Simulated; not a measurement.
In doubt: one-shot GW on d or f shells is unsure, so the values of those runs are not to be relied on.

Rows from a G0W0 calculation on LuBrO (layers cut from the bulk crystal) (G0W0 on PBEsol, plane waves, PAW; PAW set soft_1; 6×6×1 mesh, 229 empty bands, screening to 36 eV, PAW set soft_1 files), in eV. Spin-orbit coupling is left out.

```
row  k  band   start       Σx  Σc at the solution      Vxc
  A  Γ    c1  -2.735   -6.716              -3.485  -11.455
  B  Γ    v1  -7.075  -26.692               3.761  -21.825
  C  Γ    c2  -2.544   -6.598              -3.346  -11.101
```

Q: Give the quasiparticle energies and the shift of each level.

The quasiparticle equation reads E = start + Σx + Σc(E) − Vxc.

```
row  E (eV)  shift (eV)
  A  -1.480      +1.254
  B  -8.181      −1.107
  C  -1.387      +1.157
```

Limits: not at the basis limit; coarse mesh for a sheet; no spin-orbit coupling.

Cost of the run (G0W0, PBEsol, LuBrO, 6 atoms, k-mesh 6×6×1, cutoff 420 eV, 229 empty bands, screening cutoff 36 eV, contour deformation): 76 s of wall time on 1 × NVIDIA H100 80GB HBM3 (shared by up to 6 runs) with 3 threads of AMD EPYC 7R13 (Zen 3), shared host.

[Paths, hosts, dates, memory and timing lines, banners, echoed tables and standing remarks are left out of the program output.]

[Logs are printed without paths, hosts, clocks, repeated set-up lines and the standing remarks that a program may print on its own settings, such as how far it seeks lower states.]

[Runs of the session that timed out or met a known fault of the program may be left out.]

[Cells called generated may have been cut or substituted from an entry of the Crystallography Open Database or the Materials Project.]

[Hosts, paths, dates, database ids (printed as entryN), source tags and the programs' standing remarks are cut or masked in the printed files.]
